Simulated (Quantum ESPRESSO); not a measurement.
# Magnetic state of Mn2N from several starts, part 2 of 3

Aim: find out which collinear order of Mn2N costs least.

Quantum ESPRESSO 7.5; PBE with U = 4 eV on Mn d (ortho-atomic projectors); plane waves with GBRV 1.5 PBE potentials, no spin-orbit coupling.

So far, absolute magnetization (μB): step 2 (run 1 (ferro ++)) 7.63.

## Step 3: Run 2, typed as antiferro +−

The input, pw.in:

```
&CONTROL
  calculation = 'scf'
  prefix = 'pwscf'
  outdir = './tmp'
  pseudo_dir = './pseudo'
  disk_io = 'nowf'
/
&SYSTEM
  ibrav = 0
  celldm(1) = 8
  nat = 3
  ntyp = 3
  ecutwfc = 40
  ecutrho = 280
  nbnd = 25
  occupations = 'smearing'
  smearing = 'fd'
  degauss = 0.00734986
  nspin = 2
  starting_magnetization(1) = 0.3
  starting_magnetization(2) = -0.3
  starting_magnetization(3) = 0
/
&ELECTRONS
  conv_thr = 6d-09
  electron_maxstep = 150
  mixing_beta = 0.3
/
ATOMIC_SPECIES
Mn1    54.9380 mn_pbe_v1.5.uspp.F.UPF
Mn2    54.9380 mn_pbe_v1.5.uspp.F.UPF
N      14.0070 n_pbe_v1.2.uspp.F.UPF
CELL_PARAMETERS alat
   0.6671375114776    0.0000000000000    0.0000000000000
  -0.3335687557270    0.5777580327548    0.0000000000000
   0.0000000000000    0.0000000000000    1.0397426677939
ATOMIC_POSITIONS crystal
Mn1     0.3333333300    0.6666666700    0.2451610000
Mn2     0.6666666700    0.3333333300    0.7548390000
N       0.0000000000    0.0000000000    0.5000000000
K_POINTS automatic
8 8 8 0 0 0
HUBBARD {ortho-atomic}
U Mn1-3d 4.0000
U Mn2-3d 4.0000
```

The run is started by

```console
$ OMP_NUM_THREADS=1 mpirun -n 2 pw.x -nk 2 -in pw.in > pw.out
```

The program printed:

```text
[banner, memory and clock lines left out]
Program PWSCF v.7.5 starts

     Message from routine setup:
     using ibrav=0 with symmetry is DISCOURAGED, use correct ibrav instead

     bravais-lattice index     =            0
     lattice parameter (alat)  =       8.0000  a.u.
     unit-cell volume          =     205.1905 (a.u.)^3
     number of atoms/cell      =            3
     number of atomic types    =            3
     number of electrons       =        35.00
     number of Kohn-Sham states=           25
     kinetic-energy cutoff     =      40.0000  Ry
     charge density cutoff     =     280.0000  Ry
     scf convergence threshold =      6.0E-09
     mixing beta               =       0.3000
     number of iterations used =            8  plain     mixing
     Exchange-correlation= SLA  PW   PBE  PBE
                           (   1   4   3   4   0   0   0)
     Hubbard projectors: ortho-atomic
     Hubbard parameters of DFT+U (Dudarev formulation) in eV:
     U(Mn1-3d) =  4.0000
     U(Mn2-3d) =  4.0000

     Internal variables: lda_plus_u =T, lda_plus_u_kind = 0

     Internal variables: orbital_resolved =F, hub_pot_fix =F, apply_U = F

     celldm(1)=   8.000000  celldm(2)=   0.000000  celldm(3)=   0.000000
     celldm(4)=   0.000000  celldm(5)=   0.000000  celldm(6)=   0.000000

     crystal axes: (cart. coord. in units of alat)
               a(1) = (   0.667138   0.000000   0.000000 )
               a(2) = (  -0.333569   0.577758   0.000000 )
               a(3) = (   0.000000   0.000000   1.039743 )

     reciprocal axes: (cart. coord. in units 2 pi/alat)
               b(1) = (  1.498941  0.865414 -0.000000 )
               b(2) = (  0.000000  1.730828  0.000000 )
               b(3) = (  0.000000 -0.000000  0.961776 )

     PseudoPot. # 1 for Mn read from file:
     mn_pbe_v1.5.uspp.F.UPF
     Pseudo is Ultrasoft + core correction, Zval = 15.0

     PseudoPot. # 2 for Mn read from file:
     mn_pbe_v1.5.uspp.F.UPF
     Pseudo is Ultrasoft + core correction, Zval = 15.0

     PseudoPot. # 3 for N  read from file:
     n_pbe_v1.2.uspp.F.UPF
     Pseudo is Ultrasoft + core correction, Zval =  5.0

     atomic species   valence    mass     pseudopotential
     Mn1              15.00    54.93800     Mn( 1.00)
     Mn2              15.00    54.93800     Mn( 1.00)
     N                 5.00    14.00700     N ( 1.00)

     Starting magnetic structure
     atomic species   magnetization
     Mn1             0.300
     Mn2            -0.300
     N               0.000

      6 Sym. Ops. (no inversion) found

   Cartesian axes

     site n.     atom                  positions (alat units)
         1        Mn1    tau(   1) = (  -0.0000000   0.3851720   0.2549044  )
         2        Mn2    tau(   2) = (   0.3335688   0.1925860   0.7848383  )
         3        N      tau(   3) = (   0.0000000   0.0000000   0.5198713  )

     number of k points=    65  Fermi-Dirac smearing, width (Ry)=  0.0073
                       cart. coord. in units 2pi/alat
        k(    1) = (   0.0000000   0.0000000   0.0000000), wk =   0.0019531
        k(    2) = (   0.0000000   0.0000000   0.1202221), wk =   0.0039062
        k(    3) = (   0.0000000   0.0000000   0.2404441), wk =   0.0039062
        k(    4) = (   0.0000000   0.0000000   0.3606662), wk =   0.0039062
        k(    5) = (   0.0000000   0.0000000  -0.4808882), wk =   0.0019531
        [... 60 further k-points ...]

     Dense  grid:    16227 G-vectors     FFT dimensions: (  30,  30,  45)

     Smooth grid:     6993 G-vectors     FFT dimensions: (  24,  24,  36)

     Check: negative core charge=   -0.000067
     Generating pointlists ...
     new r_m :   0.1928 (alat units)  1.5428 (a.u.) for type    1
     new r_m :   0.1928 (alat units)  1.5428 (a.u.) for type    2
     new r_m :   0.1928 (alat units)  1.5428 (a.u.) for type    3

     Initial potential from superposition of free atoms

     starting charge      33.9998, renormalised to      35.0000

     STARTING HUBBARD OCCUPATIONS:

     =================== HUBBARD OCCUPATIONS ===================
     ------------------------ ATOM    1 ------------------------
     Tr[ns(  1)] (up, down, total) =   5.00000  0.00000  5.00000
     Atomic magnetic moment for atom   1 =   5.00000
     [... lines left out ...]
     ------------------------ ATOM    2 ------------------------
     Tr[ns(  2)] (up, down, total) =   0.00000  5.00000  5.00000
     Atomic magnetic moment for atom   2 =  -5.00000
     [... lines left out ...]
     Number of occupied Hubbard levels =   10.0000

     Atomic wfc used for Hubbard projectors are orthogonalized

     Starting wfcs are   30 randomized atomic wfcs

     Self-consistent Calculation

     iteration #  1     ecut=    40.00 Ry     beta= 0.30
     Davidson diagonalization with overlap
     ethr =  1.00E-02,  avg # of iterations =  2.2

     =================== HUBBARD OCCUPATIONS ===================
     ------------------------ ATOM    1 ------------------------
     Tr[ns(  1)] (up, down, total) =   4.43724  0.37688  4.81413
     Atomic magnetic moment for atom   1 =   4.06036
     [... lines left out ...]
     ------------------------ ATOM    2 ------------------------
     Tr[ns(  2)] (up, down, total) =   0.37690  4.43713  4.81403
     Atomic magnetic moment for atom   2 =  -4.06023
     [... lines left out ...]
     Number of occupied Hubbard levels =    9.6282

     total energy              =    -441.79599202 Ry
     estimated scf accuracy    <       2.10400747 Ry

     total magnetization       =     0.00 Bohr mag/cell
     absolute magnetization    =     8.07 Bohr mag/cell

     iteration #  2     ecut=    40.00 Ry     beta= 0.30
     Davidson diagonalization with overlap
     ethr =  6.01E-03,  avg # of iterations =  2.0

     total energy              =    -442.18259531 Ry
     estimated scf accuracy    <       0.12308884 Ry

     total magnetization       =    -0.00 Bohr mag/cell
     absolute magnetization    =     8.01 Bohr mag/cell

     [... further iterations left out ...]

     iteration # 13     ecut=    40.00 Ry     beta= 0.30
     Davidson diagonalization with overlap
     ethr =  9.90E-11,  avg # of iterations =  2.0

     negative rho (up, down):  3.712E-04 3.712E-04

     total energy              =    -442.21972639 Ry
     estimated scf accuracy    <       0.00000001 Ry

     total magnetization       =     0.00 Bohr mag/cell
     absolute magnetization    =     8.03 Bohr mag/cell

     iteration # 14     ecut=    40.00 Ry     beta= 0.30
     Davidson diagonalization with overlap
     ethr =  2.98E-11,  avg # of iterations =  1.7

     negative rho (up, down):  3.712E-04 3.712E-04

     Magnetic moment per site  (integrated on atomic sphere of radius R)
     atom   1 (R=0.193)  charge= 12.1103  magn=  3.3777
     atom   2 (R=0.193)  charge= 12.1103  magn= -3.3777
     atom   3 (R=0.193)  charge=  4.4477  magn=  0.0000

     End of self-consistent calculation

     =================== HUBBARD OCCUPATIONS ===================
     ------------------------ ATOM    1 ------------------------
     Tr[ns(  1)] (up, down, total) =   4.68248  0.72110  5.40358
     Atomic magnetic moment for atom   1 =   3.96138
     [... lines left out ...]
     ------------------------ ATOM    2 ------------------------
     Tr[ns(  2)] (up, down, total) =   0.72110  4.68248  5.40358
     Atomic magnetic moment for atom   2 =  -3.96137
     [... lines left out ...]
     Number of occupied Hubbard levels =   10.8072

     Number of k-points >= 100: set verbosity='high' to print the bands.

     the Fermi energy is    17.4766 ev

!    total energy              =    -442.21972642 Ry
     estimated scf accuracy    <          2.0E-10 Ry
     smearing contrib. (-TS)   =      -0.00538974 Ry
     internal energy E=F+TS    =    -442.21433668 Ry

     The total energy is F=E-TS. E is the sum of the following terms:
     one-electron contribution =    -185.05130383 Ry
     hartree contribution      =     113.34982832 Ry
     xc contribution           =     -59.16487748 Ry
     ewald contribution        =    -311.60332958 Ry
     Hubbard energy            =       0.25534590 Ry

     total magnetization       =     0.00 Bohr mag/cell
     absolute magnetization    =     8.03 Bohr mag/cell

     convergence has been achieved in  14 iterations
```

The job ended after 29 s (2 MPI ranks of Arm Neoverse V2, shared host; peak memory 0.23 GiB; 58 s of CPU time).

Spin moment in the atom's sphere by atom:

| atom | spin moment in the atom's sphere (μB) |
| --- | --- |
| Mn1 | 3.38 |
| Mn2 | -3.38 |
| N3 | 0.00 |

Read from the output:

| Item | Value |
| --- | --- |
| smearing term TS | 0.07333 eV |
| magnetization | 0 μB |
| absolute magnetization | 8.032 μB |
| final state | antiferromagnetic |

Spin density in the ac plane at fractional y = 0.000, with atoms of N within 0.2 Å of it.

Ten even steps from '_' (-0.34 e/Å³) to '@' (0.34 e/Å³), each cell a mean:
```
==============================
============--------==========
========----::::::::----======
========--::........::--======
========--::..____..::--======
++++====--::..____..::--====++
++++++++==--::....::--==++++++
****++++====--::::--====++++**
******++++====----====++++****
++++++++++============++++++++
============++++++++==========
------====++++++++++++====----
------====++********++====----
--======++**########**++======
======++++**%%@@@@%%**++++====
====++++**##%%@@@@%%##**++++==
++++++++**##%%@@@@%%##**++++++
++++++++****########****++++++
++++++++++************++++++++
++++++++++++++++++++++++++++++
====++++++++++++++++++++++++==
```
Columns run along a (2.8 Å), rows up along c (4.4 Å). Atoms in or near the plane, at fractional coordinates: N at (0.00, 0.50).

Valence density in the ac plane at fractional y = 0.000, with atoms of N within 0.2 Å of it. It is the smooth field of the valence electrons, not physical close to the nuclei.

Ten even steps from '_' (0.1 e/Å³) to '@' (3.6 e/Å³), each cell a mean:
```
______________________________
______________________________
______________________________
____________........__________
____________..::::..__________
____________........__________
::......____........____......
====--::..____________..::--==
%%##++--....________....--++##
%%@@%%==::..________..::==%%@@
##@@@@++::..________..::++@@@@
@@@@##==::..________..::==##@@
****==::..____________..::==**
----::....____________....::--
......______........______....
____________..::::..__________
____________........__________
______________....____________
______________________________
______________________________
______________________________
```
Columns run along a (2.8 Å), rows up along c (4.4 Å). Atoms in or near the plane, at fractional coordinates: N at (0.00, 0.50).

## Step 4: Start 3: antiferro q=(0,0,1/2) +−−+

The cell is doubled to 6 atoms to hold this order. The wavevector q is in fractions of the reciprocal vectors of the crystal's primitive cell, as the cells of these inputs are built from it; moments change sign between cells as cos(2π q·R).

The input, pw.in:

```
&CONTROL
  calculation = 'scf'
  prefix = 'pwscf'
  outdir = './tmp'
  pseudo_dir = './pseudo'
  disk_io = 'nowf'
/
&SYSTEM
  ibrav = 0
  celldm(1) = 8
  nat = 6
  ntyp = 3
  ecutwfc = 40
  ecutrho = 280
  nbnd = 46
  occupations = 'smearing'
  smearing = 'fd'
  degauss = 0.00734986
  nspin = 2
  starting_magnetization(1) = 0.3
  starting_magnetization(2) = -0.3
  starting_magnetization(3) = 0
/
&ELECTRONS
  conv_thr = 1.2d-08
  electron_maxstep = 150
  mixing_beta = 0.3
/
ATOMIC_SPECIES
Mn1    54.9380 mn_pbe_v1.5.uspp.F.UPF
Mn2    54.9380 mn_pbe_v1.5.uspp.F.UPF
N      14.0070 n_pbe_v1.2.uspp.F.UPF
CELL_PARAMETERS alat
   0.6671375114776    0.0000000000000    0.0000000000000
  -0.3335687557270    0.5777580327548    0.0000000000000
   0.0000000000000    0.0000000000000    2.0794853355877
ATOMIC_POSITIONS crystal
Mn1     0.3333333300    0.6666666700    0.1225805000
Mn2     0.3333333300    0.6666666700    0.6225805000
Mn2     0.6666666700    0.3333333300    0.3774195000
Mn1     0.6666666700    0.3333333300    0.8774195000
N       0.0000000000    0.0000000000    0.2500000000
N       0.0000000000    0.0000000000    0.7500000000
K_POINTS automatic
8 8 4 0 0 0
HUBBARD {ortho-atomic}
U Mn1-3d 4.0000
U Mn2-3d 4.0000
```

The program printed:

```text
     [... lines left out ...]
Program PWSCF v.7.5 starts
     [... lines left out ...]
     number of atoms/cell      =            6
     [... lines left out ...]
     number of electrons       =        70.00
     number of Kohn-Sham states=           46
     kinetic-energy cutoff     =      40.0000  Ry
     charge density cutoff     =     280.0000  Ry
     scf convergence threshold =      1.2E-08
     [... lines left out ...]
     12 Sym. Ops., with inversion, found
     [... lines left out ...]
     number of k points=    35  Fermi-Dirac smearing, width (Ry)=  0.0073
     [... lines left out ...]
     iteration # 14     ecut=    40.00 Ry     beta= 0.30
     [... lines left out ...]
     Magnetic moment per site  (integrated on atomic sphere of radius R)
     atom   1 (R=0.193)  charge= 12.1208  magn=  3.3273
     atom   2 (R=0.193)  charge= 12.1208  magn= -3.3273
     atom   3 (R=0.193)  charge= 12.1208  magn= -3.3273
     atom   4 (R=0.193)  charge= 12.1208  magn=  3.3273
     atom   5 (R=0.193)  charge=  4.4312  magn=  0.0000
     atom   6 (R=0.193)  charge=  4.4312  magn=  0.0000
     [... lines left out ...]
     Tr[ns(  1)] (up, down, total) =   4.66581  0.76518  5.43099
     [... lines left out ...]
     Tr[ns(  2)] (up, down, total) =   0.76518  4.66580  5.43098
     [... lines left out ...]
     Tr[ns(  3)] (up, down, total) =   0.76518  4.66580  5.43098
     [... lines left out ...]
     Tr[ns(  4)] (up, down, total) =   4.66581  0.76518  5.43099
     [... lines left out ...]
     the Fermi energy is    17.2451 ev
!    total energy              =    -884.40528674 Ry
     estimated scf accuracy    <          8.6E-09 Ry
     smearing contrib. (-TS)   =      -0.00758651 Ry
     [... lines left out ...]
     total magnetization       =     0.00 Bohr mag/cell
     absolute magnetization    =    15.60 Bohr mag/cell
     convergence has been achieved in  14 iterations
```

Run time: 72 s. Hardware: 2 MPI ranks; peak memory 0.38 GiB; 2.4 min of CPU time.

Spin moment in the atom's sphere by atom:

| atom | spin moment in the atom's sphere (μB) |
| --- | --- |
| Mn1 | 3.33 |
| Mn2 | -3.33 |
| Mn3 | -3.33 |
| Mn4 | 3.33 |
| N5 | 0.00 |
| N6 | 0.00 |

Read from the output:

* smearing term TS: 0.1032 eV
* magnetization: 0 μB
* absolute magnetization: 15.60 μB
* final state: antiferromagnetic

(Continued in part 3 of 3.)

[Logs and program files are shortened in this print: banners, set-up blocks, solver, clock and traceback lines can be left out without a mark of their own.]

[Logs are printed without paths, hosts, clocks, repeated set-up lines and the standing remarks that a program may print on its own settings, such as how far it seeks lower states.]

[Hosts, paths, dates, database ids (printed as entryN), source tags and the programs' standing remarks are cut or masked in the printed files.]

[Where a cell is said to come from a database of computed structures, the database is the Materials Project.]
